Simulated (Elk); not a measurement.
# MnRh: orders under strain along c

How does strain along c change the magnetic state of MnRh?

Program: Elk 11.2.3 (patched build). Level of theory: LDA (Perdew-Wang); all-electron APW+lo, Dirac cores, scalar-relativistic bands. Results are calculated unless marked as measured.

### Step 1. The structure

The structure is cubic, space group Pm-3m (No. 221). The conventional cell has a = 3.044 Å, b = 3.044 Å, c = 3.044 Å, α = 90.00°, β = 90.00°, γ = 90.00°. Nearest to Mn lie 8 Rh at 2.64 Å. Nearest to Rh lie 8 Mn at 2.64 Å. Farther neighbours are not listed.

### Step 2. Factor 0.94, start ferro +

The series opens at one end, with each start in turn.

Lengths along c scale by the factor. Atoms keep their fractional places. The sphere radii are fixed at values that fit the tightest cell, so that all points share one basis rule.

The last three numbers of an atom's line are a seed field in its sphere. It points against the wanted moment and shrinks by the factor reducebf each loop.

File elk.in:

```
! muffin-tin radii typed in the species files (bohr): Rh 2.5033, Mn 2.3107
tasks
  0

xctype
  3

rgkmax
  7.0

nempty
  12

swidth
  0.003

reducebf
  0.5

epsengy
  1e-05

maxscl
  100

lmaxi
  2

spinpol
  .true.

sppath
  './'

avec
  5.75232632336 0.00000000000 0.00000000000
  0.00000000000 5.75232632336 0.00000000000
  0.00000000000 0.00000000000 5.40718674396

atoms
  2
  'Mn.in'
  1
  0.0000000000 0.0000000000 0.0000000000   0.000000 0.000000 -0.175000
  'Rh.in'
  1
  0.5000000000 0.5000000000 0.5000000000   0.000000 0.000000 0.000000

ngridk
  8 8 8
```

Launch:

```bash
OMP_NUM_THREADS=4 elk
```

Numbers of over 12 decimals in the logs are rounded to 6 here.

The program printed:

```text
┌─────────────────────────┐
│ Elk code version 11.2.3 │
└─────────────────────────┘

All units are atomic (Hartree, Bohr, etc.)

┌─────────────────────────────────────────────────┐
│ Ground-state run starting from atomic densities │
└─────────────────────────────────────────────────┘

Lattice vectors :
   5.752326323       0.000000000       0.000000000
   0.000000000       5.752326323       0.000000000
   0.000000000       0.000000000       5.407186744

Species : 1 (Mn)
 parameters loaded from : Mn.in
 name : manganese
 nuclear charge    :   -25.00000000
 electronic charge :    25.00000000
 atomic mass :    100145.9370
 muffin-tin radius :    2.310700000
 number of radial points in muffin-tin :    497
 inner part over the whole radius :   0.9909079116E-02
 number on inner part of muffin-tin    :    350
 approximate nuclear radius :   0.7074591925E-04
 number of mesh points to nuclear radius :    166
 atomic positions (lattice), magnetic fields (Cartesian) :
  1 :   0.00000000  0.00000000  0.00000000    0.00000000  0.00000000 -0.17500000

Species : 2 (Rh)
 parameters loaded from : Rh.in
 name : rhodium
 nuclear charge    :   -45.00000000
 electronic charge :    45.00000000
 atomic mass :    187585.2511
 muffin-tin radius :    2.503300000
 number of radial points in muffin-tin :    597
 inner part over the whole radius :   0.9775864193E-02
 number on inner part of muffin-tin    :    424
 approximate nuclear radius :   0.8524867730E-04
 number of mesh points to nuclear radius :    212
 atomic positions (lattice), magnetic fields (Cartesian) :
  1 :   0.50000000  0.50000000  0.50000000    0.00000000  0.00000000  0.00000000

Total number of atoms per unit cell :    2
Total muffin-tin volume :    117.3889895
 ratio of muffin-tin to unit cell volume :   0.6560983796

Spin treatment :
 spin-polarised
 global magnetic field (Cartesian) :    0.000000000       0.000000000       0.000000000
 collinear magnetisation in z-direction

Number of Bravais lattice symmetries :   16
Number of crystal symmetries         :   16
Crystal has inversion symmetry
Real symmetric eigensolver will be used

k-point grid :      8     8     8
k-point offset :    0.000000000       0.000000000       0.000000000
k-point set is reduced with full crystal symmetry group
Total number of k-points :       75

Muffin-tin radius times maximum |G+k| :    7.000000000
 using average radius
Maximum |G+k| for APW functions       :    2.908184462
Maximum (1/2)|G+k|²                   :    4.228768432
Maximum |G| for potential and density :    12.00000000
Constant for pseudocharge density :    8
 order of it for each species :   15  15
 order of it for pair densities of each species (exact exchange by exxq0 0: 15) :    9  11
Radial integration step length :    1

G-vector grid sizes :     24    24    21
Number of G-vectors :     5217

Maximum angular momentum used for
 APW functions            :    8
 outer part of muffin-tin :    6
 inner part of muffin-tin :    2

Number of empty states         :     24
Total number of valence states :     82
Total number of core states    :     38

Third-order local-orbitals added for an l without core states : T
Total number of local-orbitals :     41

Exchange-correlation functional :      3     0     0
 Perdew-Wang/Ceperley-Alder, Phys. Rev. B 45, 13244 (1992)
 gradient requirement :    0
 local density approximation (LDA)

Smearing type :    3
 Fermi-Dirac
Smearing width :   0.3000000000E-02
Effective electronic temperature (K) :    947.3250744

Mixing type :    3
 Broyden mixing, J. Phys. A: Math. Gen. 17, L317 (1984)

Kohn-Sham potential initialised from atomic data

┌──────────────────────────────┐
│ Self-consistent loop started │
└──────────────────────────────┘

┌─────────────────┐
│ Loop number : 1 │
└─────────────────┘

Energies :
 Fermi                       :     0.235306
 sum of occupied eigenvalues :     -3528.7818590524
 electron kinetic            :      6143.3366389849
 core electron kinetic       :      5879.7233652877
 Coulomb                     :     -11896.110084461
 Coulomb potential           :     -9440.5069948809
 nuclear-nuclear             :     -827.07395753203
 electron-nuclear            :     -12725.980071221
 Hartree                     :      1656.9439442912
 Madelung                    :     -7175.8565870210
 xc potential                :     -231.50369933285
 xc effective B-field        :    -0.96138419649871E-01
 external B-field            :      0.000000
 exchange                    :     -177.71589856625
 correlation                 :     -6.352191
 electron entropic           :    -0.21160727211142E-02
 total energy                :     -5936.8436508631
 (external B-field energy excluded from total)

Density of states at Fermi energy :    70.78278535
 (states/Hartree/unit cell)

Estimated indirect band gap :   0.6713970564E-03
 from k-point 21 to k-point 65
Estimated direct band gap   :   0.1680980294E-02
 at k-point 6

Charges :
 core                        :    38.00000000
 valence                     :    32.00000000
 interstitial                :    2.618818765
 muffin-tins (core leakage)
  species : 1 (Mn)
   atom 1                    :    24.88643468     ( -0.3560900637E-05)
  species : 2 (Rh)
   atom 1                    :    42.49474656     ( -0.5228240546E-05)
 total in muffin-tins        :    67.38118123
 total calculated charge     :    69.99990350
 total charge                :    70.00000000
 error                       :   0.9649924051E-04

Moments :
 interstitial                :   0.1894224459E-01
 muffin-tins
  species : 1 (Mn)
   atom 1                    :    2.288597747
  species : 2 (Rh)
   atom 1                    :   0.2436530018
 total in muffin-tins        :    2.532250748
 total moment                :    2.551192993

[... earlier loops left out ...]

┌──────────────────┐
│ Loop number : 20 │
└──────────────────┘

Energies :
 Fermi                       :     0.351158
 sum of occupied eigenvalues :     -3523.4914998823
 electron kinetic            :      6151.9540395810
 core electron kinetic       :      5880.2933770584
 Coulomb                     :     -11904.641311443
 Coulomb potential           :     -9430.8933078416
 nuclear-nuclear             :     -827.07395753203
 electron-nuclear            :     -12753.345445319
 Hartree                     :      1675.7780914088
 Madelung                    :     -7189.1946575219
 xc potential                :     -244.35330856547
 xc effective B-field        :    -0.198923
 external B-field            :      0.000000
 exchange                    :     -178.18898613937
 correlation                 :     -6.354270
 electron entropic           :    -0.15892272015332E-02
 total energy                :     -5937.2321176772
 (external B-field energy excluded from total)

Density of states at Fermi energy :    54.61670109
 (states/Hartree/unit cell)

Estimated indirect band gap :   0.2592391160E-03
 from k-point 30 to k-point 45
Estimated direct band gap   :   0.1752955279E-02
 at k-point 20

Charges :
 core                        :    38.00000000
 valence                     :    32.00000000
 interstitial                :    2.334239017
 muffin-tins (core leakage)
  species : 1 (Mn)
   atom 1                    :    23.71257039     ( -0.3560901009E-05)
  species : 2 (Rh)
   atom 1                    :    43.95319059     ( -0.5230313416E-05)
 total in muffin-tins        :    67.66576098
 total calculated charge     :    69.99988758
 total charge                :    70.00000000
 error                       :   0.1124217559E-03

Moments :
 interstitial                :   0.9332850638E-01
 muffin-tins
  species : 1 (Mn)
   atom 1                    :    3.285625586
  species : 2 (Rh)
   atom 1                    :   0.5989934140
 total in muffin-tins        :    3.884619000
 total moment                :    3.977947506

┌──────────────────────────────┐
│ Self-consistent loop stopped │
└──────────────────────────────┘

Wrote STATE.OUT
```

Elapsed: 64 s, on 4 threads of Arm Neoverse N1, shared host; peak memory 0.16 GiB; 4 min of CPU time.

This step gave:

```yaml
density_of_states_at_the_fermi_level: 2.007 states/eV/cell
moment_between_the_spheres: 0.09333 μB
magnetization: 3.978 μB
final_state: ferromagnetic
largest_moment: 3.286 μB
```

After 20 cycles the largest moment stands at 3.29 μB.

### Step 3. Factor 0.94, start antiferro q=(1/2,1/2,1/2) +-

File elk.in:

```
! muffin-tin radii typed in the species files (bohr): Rh 2.5033, Mn 2.3107
tasks
  0

xctype
  3

rgkmax
  7.0

nempty
  12

swidth
  0.003

reducebf
  0.5

epsengy
  1e-05

maxscl
  100

lmaxi
  2

spinpol
  .true.

sppath
  './'

avec
  11.50465264672 0.00000000000 0.00000000000
  5.75232632336 5.75232632336 0.00000000000
  5.75232632336 0.00000000000 5.40718674396

atoms
  2
  'Mn.in'
  2
  0.0000000000 0.0000000000 0.0000000000   0.000000 0.000000 -0.175000
  0.5000000000 0.0000000000 0.0000000000   0.000000 0.000000 0.175000
  'Rh.in'
  2
  0.7500000000 0.5000000000 0.5000000000   0.000000 0.000000 0.000000
  0.2500000000 0.5000000000 0.5000000000   0.000000 0.000000 0.000000

ngridk
  4 8 8
```

Launch:

```bash
OMP_NUM_THREADS=4 elk
```

The program printed:

```text
┌─────────────────────────┐
│ Elk code version 11.2.3 │
└─────────────────────────┘

All units are atomic (Hartree, Bohr, etc.)

┌─────────────────────────────────────────────────┐
│ Ground-state run starting from atomic densities │
└─────────────────────────────────────────────────┘

Lattice vectors :
   11.50465265       0.000000000       0.000000000
   5.752326323       5.752326323       0.000000000
   5.752326323       0.000000000       5.407186744

Species : 1 (Mn)
 muffin-tin radius :    2.310700000
[...]
total calculated charge     :    139.9988951
 total charge                :    140.0000000
 error                       :   0.1104890562E-02

Moments :
 interstitial                :   0.5999294639E-17
 muffin-tins
  species : 1 (Mn)
   atom 1                    :    3.194502166
   atom 2                    :   -3.194502166
  species : 2 (Rh)
   atom 1                    :   0.1297644114E-21
   atom 2                    :   0.1297644114E-21
 total in muffin-tins        :   0.2595288228E-21
 total moment                :   0.5999554168E-17

┌──────────────────────────────┐
│ Self-consistent loop stopped │
└──────────────────────────────┘

Wrote STATE.OUT

[key lines of the parts left out:]
total energy                :     -11874.463788983
```

It took 2.8 min on 4 threads; peak memory 0.29 GiB.

Spin moment in the muffin-tin sphere by atom:

| atom | spin moment in the muffin-tin sphere (μB) |
| --- | --- |
| Mn1 | 3.19 |
| Mn2 | -3.19 |
| Rh3 | 0.00 |
| Rh4 | 0.00 |

Read from the output:

```
density of states at the Fermi level : 5.783 states/eV/cell
moment between the spheres           : 0 μB
magnetization                        : 0 μB
final state                          : antiferromagnetic
```

It lies 6.07 meV a seeded atom over the parallel start, and its largest moment is 3.19 μB against 3.29 μB.

### Step 4. Factor 0.94, start no spin polarisation

File elk.in:

```
! muffin-tin radii typed in the species files (bohr): Rh 2.5033, Mn 2.3107
tasks
  0

xctype
  3

rgkmax
  7.0

nempty
  12

swidth
  0.003

epsengy
  1e-05

maxscl
  100

lmaxi
  2

sppath
  './'

avec
  5.75232632336 0.00000000000 0.00000000000
  0.00000000000 5.75232632336 0.00000000000
  0.00000000000 0.00000000000 5.40718674396

atoms
  2
  'Mn.in'
  1
  0.0000000000 0.0000000000 0.0000000000   0.000000 0.000000 0.000000
  'Rh.in'
  1
  0.5000000000 0.5000000000 0.5000000000   0.000000 0.000000 0.000000

ngridk
  8 8 8
```

Launch:

```bash
OMP_NUM_THREADS=4 elk
```

The program printed:

```text
┌─────────────────────────┐
│ Elk code version 11.2.3 │
└─────────────────────────┘

All units are atomic (Hartree, Bohr, etc.)

┌─────────────────────────────────────────────────┐
│ Ground-state run starting from atomic densities │
└─────────────────────────────────────────────────┘

Lattice vectors :
   5.752326323       0.000000000       0.000000000
   0.000000000       5.752326323       0.000000000
   0.000000000       0.000000000       5.407186744

Species : 1 (Mn)
 muffin-tin radius :    2.310700000
[...]
Charges :
 core                        :    38.00000000
 valence                     :    32.00000000
 interstitial                :    2.361955642
 muffin-tins (core leakage)
  species : 1 (Mn)
   atom 1                    :    23.74106244     ( -0.3560900971E-05)
  species : 2 (Rh)
   atom 1                    :    43.89698192     ( -0.5230512670E-05)
 total in muffin-tins        :    67.63804436
 total calculated charge     :    70.00008028
 total charge                :    70.00000000
 error                       :   0.8027515432E-04

┌──────────────────────────────┐
│ Self-consistent loop stopped │
└──────────────────────────────┘

Wrote STATE.OUT

[key lines of the parts left out:]
total energy                :     -5937.2065015548
```

Wall time 9.9 s (4 threads); peak memory 0.07 GiB; 35 s of CPU time.

Numbers from this step:

```yaml
density_of_states_at_the_fermi_level: 5.789 states/eV/cell
final_state: non-magnetic (no spin polarisation)
```

It lies 697 meV a seeded atom over the parallel start.

### Step 5. Factor 1.06, start ferro +

The other end of the series.

elk.in: that of step 4 with these lines changed.

```diff
@@ -16,2 +16,5 @@
 
+reducebf
+  0.5
+
 epsengy
@@ -25,2 +28,5 @@
 
+spinpol
+  .true.
+
 sppath
@@ -31,3 +37,3 @@
   0.00000000000 5.75232632336 0.00000000000
-  0.00000000000 0.00000000000 5.40718674396
+  0.00000000000 0.00000000000 6.09746590276
 
@@ -37,3 +43,3 @@
   1
-  0.0000000000 0.0000000000 0.0000000000   0.000000 0.000000 0.000000
+  0.0000000000 0.0000000000 0.0000000000   0.000000 0.000000 -0.175000
   'Rh.in'
```

Launch:

```bash
OMP_NUM_THREADS=4 elk
```

The program printed:

```text
┌─────────────────────────┐
│ Elk code version 11.2.3 │
└─────────────────────────┘

All units are atomic (Hartree, Bohr, etc.)

┌─────────────────────────────────────────────────┐
│ Ground-state run starting from atomic densities │
└─────────────────────────────────────────────────┘

Lattice vectors :
   5.752326323       0.000000000       0.000000000
   0.000000000       5.752326323       0.000000000
   0.000000000       0.000000000       6.097465903

Species : 1 (Mn)
 muffin-tin radius :    2.310700000
[...]
total in muffin-tins        :    67.28751462
 total calculated charge     :    70.00003600
 total charge                :    70.00000000
 error                       :   0.3599754861E-04

Moments :
 interstitial                :   0.1252257388
 muffin-tins
  species : 1 (Mn)
   atom 1                    :    3.504368334
  species : 2 (Rh)
   atom 1                    :   0.5184206880
 total in muffin-tins        :    4.022789022
 total moment                :    4.148014761

┌──────────────────────────────┐
│ Self-consistent loop stopped │
└──────────────────────────────┘

Wrote STATE.OUT

[key lines of the parts left out:]
total energy                :     -5937.2192398817
```

Wall time 70 s (4 threads); peak memory 0.16 GiB.

This step gave:

```yaml
density_of_states_at_the_fermi_level: 2.212 states/eV/cell
moment_between_the_spheres: 0.1252 μB
magnetization: 4.148 μB
final_state: ferromagnetic
largest_moment: 3.504 μB
```

After 22 cycles the largest moment stands at 3.50 μB.

(Continued in part 2 of 2.)

[Logs and program files are shortened in this print: banners, set-up blocks, solver, clock and traceback lines can be left out without a mark of their own.]

[Logs are printed without paths, hosts, clocks, repeated set-up lines and the standing remarks that a program may print on its own settings, such as how far it seeks lower states.]

[Hosts, paths, dates, database ids (printed as entryN), source tags and the programs' standing remarks are cut or masked in the printed files.]

[Where a cell is said to come from a database of computed structures, the database is the Materials Project.]
